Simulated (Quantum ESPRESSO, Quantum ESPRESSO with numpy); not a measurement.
# Mg2NCl under biaxial strain, [001] free, part 2 of 2

How do the gap, the valleys and the masses of Mg2NCl change in a film strained to its substrate, grown along [001]? The cell was relaxed beforehand at this level; its volume lies 0.3 % under that of the starting entry.

Quantum ESPRESSO 7.5; DFT PBE, scalar-relativistic, plane waves, SSSP efficiency pseudopotentials.

So far, gap (eV): step 4 (band edges, strain +0 %) 2.24; step 6 (strain -0.005) 2.25; step 8 (strain 0.005) 2.22; step 10 (strain -0.01) 2.25; step 12 (strain 0.01) 2.21.

## Step 14: Band edges, strain -1.5 %

Input file bands.in:

```
&CONTROL
  verbosity = 'high'
  calculation   = 'bands'
  prefix        = 'x'
  outdir        = './tmp'
  pseudo_dir    = './pseudo'
/
&SYSTEM
  nbnd = 18
  ibrav       = 0
  nat         = 4
  ntyp        = 3
  ecutwfc     = 60.0
  ecutrho     = 480.0
  occupations = 'smearing'
  smearing    = 'gaussian'
  degauss     = 0.001
/
&ELECTRONS
  diago_full_acc = .true.
  diago_thr_init = 1.0d-9
  conv_thr         = 1.0d-10
  mixing_beta      = 0.7
  electron_maxstep = 100
/
ATOMIC_SPECIES
 Mg     24.3050  Mg.upf
 N      14.0070  N.upf
 Cl     35.4500  Cl.upf
CELL_PARAMETERS angstrom
     1.634133515    0.943467261    6.025175661
    -1.634133515    0.943467261    6.025175661
     0.000000000   -1.886935014    6.025175581
ATOMIC_POSITIONS crystal
 Mg     0.222746675   0.222746675   0.222746675
 Mg     0.777253325   0.777253325   0.777253325
 N      0.500000000   0.500000000   0.500000000
 Cl     1.000000000   0.000000000   0.000000000
K_POINTS crystal
 106
   0.000000000  0.000000000  0.000000000 1
   0.002080643 -0.002080643  0.000000000 1
   0.001201260  0.001201260 -0.002402520 1
   0.007671492  0.007671492  0.007671492 1
   0.002320656 -0.000621818 -0.001698838 1
   0.000621818 -0.002320656  0.001698838 1
   0.006895801  0.003953327  0.005424564 1
  -0.003953327 -0.006895801 -0.005424564 1
      [... 98 more points cut here ...]
```

On the command line:

```bash
$ OMP_NUM_THREADS=1 mpirun -n 4 pw.x -nk 4 -in bands.in > bands.out
```

Wall time 1.7 min (4 MPI ranks of Arm Neoverse V1, shared host); peak memory 0.2 GiB; 6.9 min of CPU time.

Principal masses from central differences at 0.008 and 0.03 1/Å; none where several bands meet, where no mass tensor could be fitted or where the gap at the point is too small for a parabola; 0.04 and 0.08 1/Å away from Γ, extrapolated to zero step, since the plane-wave count jumps with k. Band extrema:

| band | point | k1 | k2 | k3 | valleys in the zone | degeneracy | E - E_VBM (eV) | direct gap there (eV) | m1 (m_e) | m2 (m_e) | m3 (m_e) | DOS mass of one valley (m_e) | conductivity mass (m_e) | non-parabolicity (1/eV) |
| --- | --- | --- | --- | --- | --- | --- | --- | --- | --- | --- | --- | --- | --- | --- |
| conduction | Γ | 0 | 0 | 0 | 1 | 1 | 2.257 | 2.257 | 0.191 | 0.273 | 0.273 | 0.243 | 0.239 | - |
| valence | Γ | 0 | 0 | 0 | 1 | 2 | 0 | 2.257 | - | - | - | - | - | - |

The gap is 2.257 eV, +21 meV against the first member of the series.

## Step 15: Cell, strain +1.5 %

Input file relax.in:

```
&CONTROL
  calculation   = 'relax'
  prefix        = 'x'
  outdir        = './tmp'
  pseudo_dir    = './pseudo'
  tprnfor       = .true.
  tstress       = .true.
  forc_conv_thr = 1.5d-04
  etot_conv_thr = 1.0d-06
  nstep         = 40
/
&SYSTEM
  ibrav       = 0
  nat         = 4
  ntyp        = 3
  ecutwfc     = 60.0
  ecutrho     = 480.0
  occupations = 'smearing'
  smearing    = 'gaussian'
  degauss     = 0.001
/
&ELECTRONS
  conv_thr         = 1.0d-10
  mixing_beta      = 0.7
  electron_maxstep = 100
/
&IONS
/
ATOMIC_SPECIES
 Mg     24.3050  Mg.upf
 N      14.0070  N.upf
 Cl     35.4500  Cl.upf
CELL_PARAMETERS angstrom
     1.683904079    0.972202304    5.969281490
    -1.683904079    0.972202304    5.969281490
     0.000000000   -1.944405116    5.969281411
ATOMIC_POSITIONS crystal
 Mg     0.222613419   0.222613419   0.222613419
 Mg     0.777386581   0.777386581   0.777386581
 N      0.500000000   0.500000000   0.500000000
 Cl     1.000000000   0.000000000   0.000000000
K_POINTS automatic
 9 9 9 0 0 0
```

On the command line:

```bash
$ OMP_NUM_THREADS=1 mpirun -n 4 pw.x -nk 4 -in relax.in > relax.out
```

Run time: 2.8 min. Hardware: 4 MPI ranks; peak memory 0.22 GiB; 11 min of CPU time.

With a free strain of -0.47 %, built into this cell, the stress on the free axis is gone.

## Step 16: Band edges, strain +1.5 %

Input file bands.in:

```
&CONTROL
  verbosity = 'high'
  calculation   = 'bands'
  prefix        = 'x'
  outdir        = './tmp'
  pseudo_dir    = './pseudo'
/
&SYSTEM
  nbnd = 18
  ibrav       = 0
  nat         = 4
  ntyp        = 3
  ecutwfc     = 60.0
  ecutrho     = 480.0
  occupations = 'smearing'
  smearing    = 'gaussian'
  degauss     = 0.001
/
&ELECTRONS
  diago_full_acc = .true.
  diago_thr_init = 1.0d-9
  conv_thr         = 1.0d-10
  mixing_beta      = 0.7
  electron_maxstep = 100
/
ATOMIC_SPECIES
 Mg     24.3050  Mg.upf
 N      14.0070  N.upf
 Cl     35.4500  Cl.upf
CELL_PARAMETERS angstrom
     1.683904079    0.972202304    5.969281490
    -1.683904079    0.972202304    5.969281490
     0.000000000   -1.944405116    5.969281411
ATOMIC_POSITIONS crystal
 Mg     0.222496364   0.222496364   0.222496364
 Mg     0.777503636   0.777503636   0.777503636
 N      0.500000000   0.500000000   0.500000000
 Cl     1.000000000   0.000000000   0.000000000
K_POINTS crystal
 106
   0.000000000  0.000000000  0.000000000 1
   0.002144013 -0.002144013  0.000000000 1
   0.001237846  0.001237846 -0.002475693 1
   0.007600325  0.007600325  0.007600325 1
   0.002391336 -0.000640757 -0.001750580 1
   0.000640757 -0.002391336  0.001750580 1
   0.006890288  0.003858195  0.005374241 1
  -0.003858195 -0.006890288 -0.005374241 1
      [... 98 more points cut here ...]
```

On the command line:

```bash
$ OMP_NUM_THREADS=1 mpirun -n 4 pw.x -nk 4 -in bands.in > bands.out
```

Wall time 1.7 min (4 MPI ranks); peak memory 0.2 GiB.

Principal masses from central differences at 0.008 and 0.03 1/Å; none where several bands meet, where no mass tensor could be fitted or where the gap at the point is too small for a parabola; 0.04 and 0.08 1/Å away from Γ, extrapolated to zero step, since the plane-wave count jumps with k. Band extrema:

| band | point | k1 | k2 | k3 | valleys in the zone | degeneracy | E - E_VBM (eV) | direct gap there (eV) | m1 (m_e) | m2 (m_e) | m3 (m_e) | DOS mass of one valley (m_e) | conductivity mass (m_e) | non-parabolicity (1/eV) |
| --- | --- | --- | --- | --- | --- | --- | --- | --- | --- | --- | --- | --- | --- | --- |
| conduction | Γ | 0 | 0 | 0 | 1 | 1 | 2.185 | 2.185 | 0.2 | 0.242 | 0.242 | 0.227 | 0.226 | - |
| valence | Γ | 0 | 0 | 0 | 1 | 2 | 0 | 2.185 | - | - | - | - | - | - |

The gap is 2.185 eV, -51 meV against the first member of the series.

## Step 17: Cell, strain -2 %

relax.in: that of step 15 with these lines changed.

```diff
@@ -33,5 +33,5 @@
 CELL_PARAMETERS angstrom
-     1.683904079    0.972202304    5.969281490
-    -1.683904079    0.972202304    5.969281490
-     0.000000000   -1.944405116    5.969281411
+     1.625838421    0.938678087    6.034491356
+    -1.625838421    0.938678087    6.034491356
+     0.000000000   -1.877356664    6.034491276
 ATOMIC_POSITIONS crystal
```

On the command line:

```bash
$ OMP_NUM_THREADS=1 mpirun -n 4 pw.x -nk 4 -in relax.in > relax.out
```

The job ended after 2.8 min (4 MPI ranks; peak memory 0.22 GiB).

With a free strain of +0.62 %, built into this cell, the stress on the free axis is gone.

## Step 18: Band edges, strain -2 %

Input file bands.in:

```
&CONTROL
  verbosity = 'high'
  calculation   = 'bands'
  prefix        = 'x'
  outdir        = './tmp'
  pseudo_dir    = './pseudo'
/
&SYSTEM
  nbnd = 18
  ibrav       = 0
  nat         = 4
  ntyp        = 3
  ecutwfc     = 60.0
  ecutrho     = 480.0
  occupations = 'smearing'
  smearing    = 'gaussian'
  degauss     = 0.001
/
&ELECTRONS
  diago_full_acc = .true.
  diago_thr_init = 1.0d-9
  conv_thr         = 1.0d-10
  mixing_beta      = 0.7
  electron_maxstep = 100
/
ATOMIC_SPECIES
 Mg     24.3050  Mg.upf
 N      14.0070  N.upf
 Cl     35.4500  Cl.upf
CELL_PARAMETERS angstrom
     1.625838421    0.938678087    6.034491356
    -1.625838421    0.938678087    6.034491356
     0.000000000   -1.877356664    6.034491276
ATOMIC_POSITIONS crystal
 Mg     0.222794443   0.222794443   0.222794443
 Mg     0.777205557   0.777205557   0.777205557
 N      0.500000000   0.500000000   0.500000000
 Cl     1.000000000   0.000000000   0.000000000
K_POINTS crystal
 106
   0.000000000  0.000000000  0.000000000 1
   0.002070082 -0.002070082  0.000000000 1
   0.001195162  0.001195162 -0.002390325 1
   0.007683353  0.007683353  0.007683353 1
   0.002308876 -0.000618662 -0.001690215 1
   0.000618662 -0.002308876  0.001690215 1
   0.006896720  0.003969182  0.005432951 1
  -0.003969182 -0.006896720 -0.005432951 1
      [... 98 more points cut here ...]
```

On the command line:

```bash
$ OMP_NUM_THREADS=1 mpirun -n 4 pw.x -nk 4 -in bands.in > bands.out
```

It took 1.7 min on 4 MPI ranks; peak memory 0.2 GiB.

Principal masses from central differences at 0.008 and 0.03 1/Å; none where several bands meet, where no mass tensor could be fitted or where the gap at the point is too small for a parabola; 0.04 and 0.08 1/Å away from Γ, extrapolated to zero step, since the plane-wave count jumps with k. Band extrema:

| band | point | k1 | k2 | k3 | valleys in the zone | degeneracy | E - E_VBM (eV) | direct gap there (eV) | m1 (m_e) | m2 (m_e) | m3 (m_e) | DOS mass of one valley (m_e) | conductivity mass (m_e) | non-parabolicity (1/eV) |
| --- | --- | --- | --- | --- | --- | --- | --- | --- | --- | --- | --- | --- | --- | --- |
| conduction | Γ | 0 | 0 | 0 | 1 | 1 | 2.257 | 2.257 | 0.189 | 0.279 | 0.279 | 0.245 | 0.241 | - |
| valence | Γ | 0 | 0 | 0 | 1 | 2 | 0 | 2.257 | - | - | - | - | - | - |

The gap is 2.257 eV, +20 meV against the first member of the series.

## Step 19: Cell, strain +2 %

relax.in: that of step 17 with these lines changed.

```diff
@@ -33,5 +33,5 @@
 CELL_PARAMETERS angstrom
-     1.625838421    0.938678087    6.034491356
-    -1.625838421    0.938678087    6.034491356
-     0.000000000   -1.877356664    6.034491276
+     1.692199173    0.976991478    5.959965795
+    -1.692199173    0.976991478    5.959965795
+     0.000000000   -1.953983466    5.959965716
 ATOMIC_POSITIONS crystal
```

On the command line:

```bash
$ OMP_NUM_THREADS=1 mpirun -n 4 pw.x -nk 4 -in relax.in > relax.out
```

It took 2.8 min on 4 MPI ranks; peak memory 0.22 GiB.

With a free strain of -0.62 %, built into this cell, the stress on the free axis is gone.

## Step 20: Band edges, strain +2 %

Input file bands.in:

```
&CONTROL
  verbosity = 'high'
  calculation   = 'bands'
  prefix        = 'x'
  outdir        = './tmp'
  pseudo_dir    = './pseudo'
/
&SYSTEM
  nbnd = 18
  ibrav       = 0
  nat         = 4
  ntyp        = 3
  ecutwfc     = 60.0
  ecutrho     = 480.0
  occupations = 'smearing'
  smearing    = 'gaussian'
  degauss     = 0.001
/
&ELECTRONS
  diago_full_acc = .true.
  diago_thr_init = 1.0d-9
  conv_thr         = 1.0d-10
  mixing_beta      = 0.7
  electron_maxstep = 100
/
ATOMIC_SPECIES
 Mg     24.3050  Mg.upf
 N      14.0070  N.upf
 Cl     35.4500  Cl.upf
CELL_PARAMETERS angstrom
     1.692199173    0.976991478    5.959965795
    -1.692199173    0.976991478    5.959965795
     0.000000000   -1.953983466    5.959965716
ATOMIC_POSITIONS crystal
 Mg     0.222460334   0.222460334   0.222460334
 Mg     0.777539666   0.777539666   0.777539666
 N      0.500000000   0.500000000   0.500000000
 Cl     1.000000000   0.000000000   0.000000000
K_POINTS crystal
 106
   0.000000000  0.000000000  0.000000000 1
   0.002154575 -0.002154575  0.000000000 1
   0.001243944  0.001243944 -0.002487889 1
   0.007588464  0.007588464  0.007588464 1
   0.002403116 -0.000643913 -0.001759203 1
   0.000643913 -0.002403116  0.001759203 1
   0.006889369  0.003842340  0.005365854 1
  -0.003842340 -0.006889369 -0.005365854 1
      [... 98 more points cut here ...]
```

On the command line:

```bash
$ OMP_NUM_THREADS=1 mpirun -n 4 pw.x -nk 4 -in bands.in > bands.out
```

Run time: 1.7 min. Hardware: 4 MPI ranks; peak memory 0.2 GiB.

Principal masses from central differences at 0.008 and 0.03 1/Å; none where several bands meet, where no mass tensor could be fitted or where the gap at the point is too small for a parabola; 0.04 and 0.08 1/Å away from Γ, extrapolated to zero step, since the plane-wave count jumps with k. Band extrema:

| band | point | k1 | k2 | k3 | valleys in the zone | degeneracy | E - E_VBM (eV) | direct gap there (eV) | m1 (m_e) | m2 (m_e) | m3 (m_e) | DOS mass of one valley (m_e) | conductivity mass (m_e) | non-parabolicity (1/eV) |
| --- | --- | --- | --- | --- | --- | --- | --- | --- | --- | --- | --- | --- | --- | --- |
| conduction | Γ | 0 | 0 | 0 | 1 | 1 | 2.162 | 2.162 | 0.201 | 0.237 | 0.237 | 0.225 | 0.224 | - |
| valence | Γ | 0 | 0 | 0 | 1 | 2 | 0 | 2.162 | - | - | - | - | - | - |

The gap is 2.162 eV, -74 meV against the first member of the series.

## Step 21: The series

This step: DFT PBE, scalar-relativistic, plane waves, SSSP efficiency pseudopotentials (Quantum ESPRESSO with numpy post-processing).

In-plane strain imposed, axis 001 free. Series, by row:

| imposed strain | strain of the first free axis | strain of the second free axis | pressure (GPa) | volume (Å³/atom) | gap (eV) | VBM | CBM | electron conductivity mass (m_e) | hole conductivity mass (m_e) | next conduction valley above the bottom (eV) |
| --- | --- | --- | --- | --- | --- | --- | --- | --- | --- | --- |
| -0.02 | 0.00621 | - | 3.52 | 13.81 | 2.257 | Γ | Γ | 0.241 | 1.87 | - |
| -0.015 | 0.00466 | - | 2.58 | 13.93 | 2.257 | Γ | Γ | 0.239 | 1.87 | - |
| -0.01 | 0.00311 | - | 1.68 | 14.05 | 2.254 | Γ | Γ | 0.237 | 1.87 | - |
| -0.005 | 0.00155 | - | 0.83 | 14.17 | 2.248 | Γ | Γ | 0.235 | 1.87 | - |
| 0 | 0 | - | 0 | 14.29 | 2.236 | Γ | Γ | 0.233 | 1.87 | 0.967 |
| 0.005 | -0.00155 | - | -0.79 | 14.42 | 2.221 | Γ | Γ | 0.231 | 1.87 | - |
| 0.01 | -0.00311 | - | -1.54 | 14.54 | 2.205 | Γ | Γ | 0.229 | 1.87 | - |
| 0.015 | -0.00466 | - | -2.26 | 14.66 | 2.185 | Γ | Γ | 0.226 | 1.87 | - |
| 0.02 | -0.00621 | - | -2.95 | 14.78 | 2.162 | Γ | Γ | 0.224 | 1.86 | - |

## Step 22: Summary of results

- strain -2 %: gap 2.257 eV, electron conductivity mass 0.241 mₑ
- strain -1.5 %: gap 2.257 eV, electron conductivity mass 0.239 mₑ
- strain -1 %: gap 2.254 eV, electron conductivity mass 0.237 mₑ
- strain -0.5 %: gap 2.248 eV, electron conductivity mass 0.235 mₑ
- strain +0 %: gap 2.236 eV, electron conductivity mass 0.233 mₑ
- strain +0.5 %: gap 2.221 eV, electron conductivity mass 0.231 mₑ
- strain +1 %: gap 2.205 eV, electron conductivity mass 0.229 mₑ
- strain +1.5 %: gap 2.185 eV, electron conductivity mass 0.226 mₑ
- strain +2 %: gap 2.162 eV, electron conductivity mass 0.224 mₑ

**Reading.** Under compression the gap changes by +10 meV for each per cent of compression (line through 5 points, worst residual 4 meV). Under tension the gap changes by -37 meV for each per cent of tension (line through 5 points, worst residual 3 meV). At small strain the free axis responds with -0.31 times the imposed strain, which is −2C13/C33 for this axis. The structure type is kept, and no dislocations or phase changes relieve the strain. Valleys keep the names that they have in the unstrained crystal. Masses in the series are curvatures where the edge is a single band and thermal averages where it is degenerate or crowded, so they are not all alike in kind. Semilocal functionals usually give gaps that are too small, and light masses that are too light along with them.

[Launcher and loader lines and one remark on files are left out of these logs.]

[Logs are printed without paths, hosts, clocks, repeated set-up lines and the standing remarks that a program may print on its own settings, such as how far it seeks lower states.]

[Hosts, paths, dates, database ids (printed as entryN), source tags and the programs' standing remarks are cut or masked in the printed files.]
